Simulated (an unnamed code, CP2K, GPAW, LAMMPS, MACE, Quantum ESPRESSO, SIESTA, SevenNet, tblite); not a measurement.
# Ionic liquid ethylpyridinium dicyanamide with Li salt at 400 K (98 atoms): one structure in several programs

How near do other programs and methods come to a plane-wave reference for ionic liquid ethylpyridinium dicyanamide with Li salt at 400 K (98 atoms)? A plane-wave run serves as the reference.

Program: the unnamed code. Level of theory: Kohn-Sham DFT, PBE, PAW, plane waves. Results are calculated unless marked as measured.

### 1. The starting structure

The cell holds 98 atoms: 38 C, 19 N, 40 H and 1 Li. Cell: a = 10.520 Å, b = 10.520 Å, c = 10.520 Å, α = 90.0°, β = 90.0°, γ = 90.0°. 4 ethylpyridinium, 5 dicyanamide, 1 Li+ placed at random, at 1.1 g/cm³; overlaps pushed apart, then 10 ps at 700 K with Joung-Cheatham ions (J. Phys. Chem. B 112, 9020 (2008)); MMFF94 bonds, angles, torsions, charges and radii (Halgren, J. Comput. Chem. 17, 490 (1996)) in harmonic and 12-6 forms; charges of ions scaled by 0.8. Snapshot after 30 ps at 400 K and fixed volume.

### 2. Plane-wave reference

The PAW files are the set soft_2.

File input.yaml:

```yaml
crystal:
  lattice:
    - [10.51987, 0.0, 0.0]
    - [0.0, 10.51987, 0.0]
    - [0.0, 0.0, 10.51987]
  atoms:
    - { symbol: C, position: [0.48108, 0.8277, 0.8819] }
    - { symbol: C, position: [0.41822, 0.86185, 0.00015] }
    - { symbol: "N", position: [0.29046, 0.90593, 0.95593] }
    - { symbol: C, position: [0.18525, 0.8341, 0.97961] }
    [... 88 atom lines left out ...]
    - { symbol: "N", position: [0.74346, 0.82961, 0.09018] }
    - { symbol: C, position: [0.74848, 0.93329, 0.06132] }
    - { symbol: "N", position: [0.74129, 0.07366, 0.03428] }
    - { symbol: C, position: [0.66945, 0.11425, 0.92374] }
    - { symbol: "N", position: [0.61305, 0.14973, 0.83736] }
    - { symbol: Li, position: [0.6431, 0.04636, 0.66996] }
kpoints:
  mp_grid: { grid: [1, 1, 1] }
hamiltonian:
  xc: pbe
scf:
  occupations: { method: fermi_dirac, width: 0.05 }
output:
  forces: true
  eigenvalues: true
  populations: true
  stress: true
```

Command:

```
$ dft run input.yaml --threads 8 --pin off --max-ram 15872MiB --backend cpu --events-out ev --progress --plain --runs-dir out
```

Numbers of over 12 decimals in the logs are rounded to 6 here.

The log of the run:

```text
[...]
Pseudopotentials: kind: paw
Pseudopotential: C, paw, valence charge 4, recommended cutoff 420 eV (normal), C.paw
Pseudopotential: N, paw, valence charge 5, recommended cutoff 420 eV (normal), N.paw
Pseudopotential: H, paw, valence charge 1, recommended cutoff 420 eV (normal), H.paw
Pseudopotential: Li, paw, valence charge 3, recommended cutoff 420 eV (normal), Li.paw
[...]
Crystal: 98 atoms, lattice volume = 1164.209 Å³
Basis set: ecut = 420 eV, 22887 PW (Γ), exchange–correlation on 144×144×144 points (8 copies of the dense FFT grid, shifted against one another)
Bands: 243, of which v1, the nominal top of the filled ones, is band 145 counted from 1 (144 counted from 0)
Symmetry: 1 space group operations
Space group: P1 (ITA 1), of the structure as read, at distance tolerance 1.1e-4 Å
k-points: 1
[...]
Initial density: superposition of atomic densities (neutral atoms: chi_scale 0, normalization atom), corrected by the library's trained network
Initial wavefunctions: pseudopotential atomic-orbital guess
[...]
SCF iter   1: F=—  HF=-17657.112350 eV  |F-HF|=—  |Δ(HF+E_count)|=         —  Δρ=6.63e-3  dr2=1.15e0  ethr=1.77e-3  ⟨swp⟩=6.0  Hψ=1107  notcnv=0  defer=33
preconditioner: auto → Resta (q_TF=auto, 2.164 Å⁻¹)  ε∞=2.6  [insulator: Δε(μ)=2.564 eV  Ē_g=14.569 eV  σ=0.050 eV  W_gap=1.00  n_scr=202 (ndim 8)  ℏωp=18.3 eV  f_vac=0.215  D(μ)=0.00/eV (n_scr^D=0)  ε∞_Penn≈2.6]
[...]
SCF iter  10: F=—  HF=-17656.765414 eV  |F-HF|=—  |Δ(HF+E_count)|=   6.84e-7  Δρ=4.65e-6  dr2=2.47e-7  ethr=6.97e-10  ⟨swp⟩=2.0  Hψ=288  notcnv=0  defer=90
SCF iter  11: F=-17656.765414 eV  HF=-17656.765415 eV  |F-HF|=4.62e-8  |Δ(HF+E_count)|=   1.59e-7  Δρ=2.51e-6  dr2=8.87e-8  ethr=3.45e-11  ⟨swp⟩=15.0  Hψ=1536  notcnv=0
SCF 1 converged in 11 iterations: F = -17656.765414 eV  dr2 = 8.87e-8
[...]
SCF converged after 11 iterations
Free energy (F): -17656.765414 eV
Harris-Foulkes:  -17656.765415 eV  (|F-HF|=4.62e-8)
Internal energy: -17656.765414 eV  (E = F + TS)
E sigma→0 (E₀):  -17656.765414 eV
Entropy (-TS):   -0.000000 eV (-0.000 meV/atom)
Fermi energy:    1.153317 eV
--- Per-component energies (eV) ---
[...]
Σ components = -17656.765414   (vs F -17656.765414, Δ=0.00e0)
--- Forces (eV/Å), atoms counted from 1 ---
  atom   1  C      0.17488481    -0.72552776    -1.38040668
  atom   2  C     -1.20877838     0.12813796    -0.10630613
  atom   3  N     -1.84778075    -1.33585725     1.64850750
  atom   4  C      0.99971993    -2.29130185     2.31146199
[...]
atom  98  Li     0.01150315     0.46486565    -0.15585654
  max |Σ_I F_I| component: 2.45e-4 eV/Å
--- Stress (GPa, compression-positive) ---
       -0.151136       0.021855      -0.938316
        0.021855       1.460036      -0.169643
       -0.938316      -0.169643       0.997031
  P = ⅓ Tr σ = 0.7686 GPa (7.686 kbar)
--- Band table (eV) ---
  k-point 0: bands = ["-43.9197", "-21.5303", "-21.2966", "-21.1031", [... 227 levels ...], "9.6452", "9.7070", "9.7641", "9.8455", "9.9026", "9.9106", "9.9878", "10.0199", "10.0495", "10.1584", "10.2530", "10.2596"]
--- Löwdin populations: 98 sites ---
  site symbol       q [e]
     0      C      4.4748
     1      C      4.1491
     2      N      4.8993
[...]
97     Li      2.2685
  spilling = 0.013415 (of n_electrons = 290.000000)
```

The job ended after 5.9 s (8 threads of Arm Neoverse V2, shared host; peak memory 1.2 GiB; 41 s of CPU time).

The column dr2 measures how far the density is from self-consistency, as an energy; F and HF (Harris–Foulkes) agree once it is small.

The run gave:

| Item | Value |
| --- | --- |
| free energy | -17656.7654 eV |
| free energy per atom | -180.1711 eV/atom |
| SCF cycles | 11 |
| pressure | 0.7686 GPa |
| r.m.s. force component | 1.687 eV/Å |
| longest force | 9.652 eV/Å |
| Fermi energy | 1.153 eV |
| gap (highest filled to lowest empty level) | 1.781 eV |
| spilling of the projection | 0.01341 |

Neighbours are counted within 1.34 Å (H-C), 1.85 Å (C-C), 1.62 Å (C-N), 2.71 Å (C-Li), 2.52 Å (N-Li).

Length of the force by element and coordination:

```
element  coordination  atoms  mean length of the force (eV/Å)  spread  least   most
      C           all     38                             3.24    2.29  0.283   9.65
      C             2      8                             6.50    2.11   2.83   9.65
      C             3     22                             2.33    1.45  0.283   6.28
      C             4      8                             2.49    1.05   1.16   3.92
      H           all     40                             1.09   0.581  0.264   2.68
     Li           all      1                            0.490       0  0.490  0.490
      N           all     19                             2.68    1.47  0.870   5.51
      N             1      6                             2.29    1.88  0.870   5.23
      N             2      9                             3.06    1.38   1.16   5.51
      N             3      4                             2.41   0.260   2.11   2.81
```

Löwdin charges by element and coordination (they lack the spilled electrons, 0.040 e an atom on average):

```
element  coordination  atoms  mean charge (e)  spread   least    most
      C           all     38           -0.017   0.211  -0.475   0.293
      C             2      8            0.253  0.0209   0.224   0.293
      C             3     22           -0.009   0.103  -0.117   0.275
      C             4      8           -0.309   0.154  -0.475  -0.149
      H           all     40            0.222  0.0174   0.178   0.253
     Li           all      1            0.732       0   0.732   0.732
      N           all     19           -0.267   0.199  -0.455   0.124
      N             1      6           -0.331  0.0283  -0.372  -0.286
      N             2      9           -0.393  0.0371  -0.455  -0.341
      N             3      4            0.111  0.0085   0.101   0.124
```

The levels nearest the highest filled one (over half full), pooled over k-points and spins:

```
level less the highest filled one (eV)  occupation
                                 -1.43           2
                                -0.567           2
                                -0.427           2
                                -0.180           2
                               -0.0331           2
                                     0           2
                                  1.78           0
                                  1.87           0
                                  1.91           0
                                  2.11           0
                                  2.46           0
                                  2.57           0
```

### 3. The ladder

The programs:
- CP2K 2026.2: Gaussian basis with GTH pseudopotentials and a plane-wave density; labels give functional, basis (MOLOPT sets; SR short-range, UZH the newer set with its own potentials), grid cutoff/relative cutoff and solver (OT: orbital transformation; TRS4, TC2, SIGN: linear-scaling purification with its sparsity filter), or its built-in tight binding.
- GPAW 26.7.0: PAW with atomic orbitals (LCAO), plane waves or a real-space grid of spacing h.
- MACE: machine-learned potential, published weights.
- Quantum ESPRESSO 7.5: plane waves; labels (QE) give functional, pseudopotential set and cutoffs of waves/density.
- SIESTA 5.4.2: numerical atomic orbitals, whose automatically made sets are far from complete, with PseudoDojo norm-conserving potentials that we converted to its format (checked against plane waves on the same files for H, C, O, Si, Ge and Ca alone); labels give functional, basis size, energy shift and mesh cutoff.
- SevenNet: machine-learned potential, published weights.
- tblite 0.8.0: extended tight binding, driven from Python.

All use the same cell and atoms; the electronic-structure runs use the same k-mesh, and an electronic temperature of 580 K (0.05 eV) where levels are smeared.

Differences are against the plane-wave reference, forces as r.m.s. over components; share is that over the reference's r.m.s. force, slope the least-squares factor from reference forces to these. Total energies of different programs have different zeros and aren't compared.

```
                                                           run  Δ force, r.m.s. (meV/Å)  share (%)  slope  Δ pressure (GPa)  Δ gap (eV)  cores  CPU time  memory (GiB)
                                                     reference                        -          -      -                 -           -      8      41 s           1.2
 CP2K PBE, DZVP-MOLOPT-SR, 210/50 Ry, diagonalisation (coarse)                      181       10.7  1.075             0.588      -0.119      -         -             -
          CP2K PBE, DZVP-MOLOPT-SR, 600/50 Ry, diagonalisation                      175       10.4  1.073             0.553      -0.118      -         -             -
  CP2K PBE, SZV-MOLOPT-SR, 600/50 Ry, diagonalisation (coarse)                     2009        119  1.774              8.43           -      -         -             -
CP2K PBE, TZV2P-MOLOPT (SR for Li), 600/50 Ry, diagonalisation                     34.4       2.04  1.006             0.170     -0.0038      -         -             -
                CP2K PBE, TZVP-UZH, 600/50 Ry, diagonalisation                     98.3       5.83  1.030             0.659     -0.0232      -         -             -
                                  GPAW PBE, LCAO dzp, h 0.18 Å                      612       36.3  1.212                 -      -0.207      -         -             -
                     GPAW PBE, LCAO sz(dzp), h 0.18 Å (coarse)                     3068        182  1.872                 -       -1.41      -         -             -
                    GPAW PBE, LCAO szp(dzp), h 0.18 Å (coarse)                     1490       88.3  1.291                 -       -1.32      -         -             -
                                  MACE MP-0b3 medium potential                      187       11.1  1.013             0.105           -      -         -             -
               QE PBE+D3(BJ), sssp-1.3.0-efficiency, 60/480 Ry                     45.3       2.69  1.019            -0.891      0.0105      -         -             -
             QE PBE, sssp-1.3.0-efficiency, 35/280 Ry (coarse)                     98.3       5.83  1.040             -1.73      0.0137      -         -             -
                      QE PBE, sssp-1.3.0-efficiency, 60/480 Ry                     43.4       2.57  1.019           -0.0406      0.0105      -         -             -
           SIESTA PBE, DZ, shift 0.01 Ry, mesh 500 Ry (coarse)                      947       56.1  1.327              4.74      -0.345      -         -             -
                   SIESTA PBE, DZP, shift 0.01 Ry, mesh 500 Ry                      882       52.3  1.298              4.32      -0.062      -         -             -
                   SIESTA PBE, DZP, shift 0.01 Ry, mesh 700 Ry                      882       52.3  1.298              4.32      -0.062      -         -             -
                   SIESTA PBE, TZP, shift 0.01 Ry, mesh 500 Ry                      826       48.9  1.272              4.07     -0.0716      -         -             -
                                          SevenNet 0 potential                      225       13.3  1.049             0.354           -      -         -             -
                                       SevenNet l3i5 potential                      210       12.5  1.060             0.526           -      -         -             -
                                               tblite GFN1-xTB                      467       27.7  0.859             -3.93           -      -         -             -
```

Rows marked coarse were listed beforehand as settings not expected to be converged; some can still land near the reference.

CPU time is summed over cores on a shared host, where runs went side by side, so it is rough.

Left out of this page: tblite IPEA1-xTB (killed or ended with an error).

Runs without a result: CP2K GFN1-xTB, diagonalisation (not converged, the SCF not settling); CP2K PBE, SZV-MOLOPT-SR, 600/50 Ry, TRS4 filter 1e-04, SCF 1e-05 (not converged, the SCF not settling); CP2K PBE, SZV-MOLOPT-SR, 600/50 Ry, TRS4 filter 1e-05, SCF 1e-06 (not converged, the SCF not settling); CP2K PBE, SZV-MOLOPT-SR, 600/50 Ry, TRS4 filter 1e-07, SCF 1e-07 (not converged, the SCF not settling).

Mean charges by element (e), by run and scheme:

```
                                                           run     scheme      C      N      H     Li
                                                     reference     Löwdin  -0.02  -0.27  +0.22  +0.73
          CP2K PBE, DZVP-MOLOPT-SR, 600/50 Ry, diagonalisation   Mulliken  +0.06  -0.31  +0.08  +0.39
CP2K PBE, TZV2P-MOLOPT (SR for Li), 600/50 Ry, diagonalisation   Mulliken  +0.02  -0.29  +0.10  +0.82
                CP2K PBE, TZVP-UZH, 600/50 Ry, diagonalisation   Mulliken  +0.06  -0.37  +0.10  +0.59
                   SIESTA PBE, DZP, shift 0.01 Ry, mesh 500 Ry  Hirshfeld  +0.03  -0.14  +0.04  +0.07
                   SIESTA PBE, DZP, shift 0.01 Ry, mesh 700 Ry  Hirshfeld  +0.03  -0.14  +0.04  +0.07
                   SIESTA PBE, TZP, shift 0.01 Ry, mesh 500 Ry  Hirshfeld  +0.03  -0.15  +0.04  +0.07
                                               tblite GFN1-xTB   Mulliken  +0.11  -0.38  +0.07  +0.37
```

The reference's Löwdin charges lack the electrons that the projection spills, 0.040 e an atom on average.

Within one program, basis, potentials and functional, energies share a zero. Each run against its twin at the usual cutoff or grid and solver:

```
                                                 run                                        twin  Δ energy (meV/atom)  Δ force, r.m.s. (meV/Å)
CP2K PBE, DZVP-MOLOPT-SR, 210/50 Ry, diagonalisation  DZVP-MOLOPT-SR, 600/50 Ry, diagonalisation               -0.748                     48.3
            QE PBE, sssp-1.3.0-efficiency, 35/280 Ry            sssp-1.3.0-efficiency, 60/480 Ry                 25.6                     56.7
         SIESTA PBE, DZP, shift 0.01 Ry, mesh 700 Ry             DZP, shift 0.01 Ry, mesh 500 Ry              -0.0042                    0.454
```

### 4. Summary of results

```
reference r.m.s. force component                       : 1.69 eV/Å
nearest in forces                                      : CP2K PBE, TZV2P-MOLOPT (SR for Li), 600/50 Ry, diagonalisation, 2.0 %
farthest in forces                                     : GPAW PBE, LCAO sz(dzp), h 0.18 Å (coarse), 182 %
```

What this shows: PBE on plane waves or a grid with other potentials, cutoffs or grids, coarse settings apart, differs from the reference by 2.6 % (QE PBE, sssp-1.3.0-efficiency, 60/480 Ry) of the r.m.s. force; this holds the reference's own error, so differences of a few per cent don't tell which side is nearer the exact PBE result (QE's 60 Ry are 816 eV, against the reference's 420 eV). The PBE runs in local orbitals, coarse settings apart, differ by 2.0 % (CP2K PBE, TZV2P-MOLOPT (SR for Li), 600/50 Ry, diagonalisation) to 52 % (SIESTA PBE, DZP, shift 0.01 Ry, mesh 700 Ry); basis, grid and potentials can all enter. Tight binding differs by 28 % (tblite GFN1-xTB); it is another model, with fitted parameters of its own, and the xTB methods hold dispersion. Machine-learned potentials differ by 11 % (MACE MP-0b3 medium potential) to 13 % (SevenNet 0 potential); they were trained on other programs' data. Rows with another functional or a dispersion term differ by 2.7 % (QE PBE+D3(BJ), sssp-1.3.0-efficiency, 60/480 Ry), which mixes the change of model with differences of basis and potentials. Runs with settings chosen to be coarse differ by 5.8 % (QE PBE, sssp-1.3.0-efficiency, 35/280 Ry) to 182 % (GPAW PBE, LCAO sz(dzp), h 0.18 Å), their programs' other errors included. The tblite GFN1-xTB pressure misses by -3.9 GPa. GPAW PBE, LCAO dzp, h 0.18 Å stiffens the forces by a factor of 1.21 while following their directions (correlation 0.972). At the same functional, gaps differ from the reference's 1.78 eV by between -1.41 and +0.01 eV. In pressure, CP2K PBE, SZV-MOLOPT-SR, 600/50 Ry, diagonalisation misses by +8.4 GPa, at the same functional. Charges hang on model, scheme and program or settings: among these rows the mean for Li runs from +0.07 to +0.82 e. In the reference: filled and empty levels are parted by 1.78 eV (at Γ alone); a semilocal functional tends to put such gaps too low. In a disordered cell it changes from sample to sample and from frame to frame. In the reference: mean Löwdin charges: C -0.02, H +0.22, Li +0.73, N -0.27 e (they miss 1.3 % of the electrons, so they add up to more than the cell's charge). Periodic xTB results under one method name differ between programs and library versions. The potentials hold different valence shells: 290 electrons in the reference, 288 in GPAW; this bears on differences. Machine-learned potentials mimic data converged in k, so the reference's own k-point error enters their differences. The network of contacts between molecules at the start is that of the classical potential that made the cell, and needn't be the one that DFT or experiment would give. The reference's PBE has no dispersion term, which matters for the binding between molecules or layers. The density was typed from a rule of thumb and may lie off the real one at this temperature. The electronic-structure runs sample only Γ, in a cell whose shortest periodic width is 11 Å.

[Also dropped from logs without a mark: logging warnings of Python, and SIESTA's first energy breakdown and zero terms.]

[Logs are printed without paths, hosts, clocks, repeated set-up lines and the standing remarks that a program may print on its own settings, such as how far it seeks lower states.]

[Hosts, paths, dates, database ids (printed as entryN), source tags and the programs' standing remarks are cut or masked in the printed files.]

[The MMFF94 radii named for the starting cell were scaled by 0.96; in molecules described by MMFF94, hydrogen bound to N, O or S took a small fixed 12-6 site in their place.]
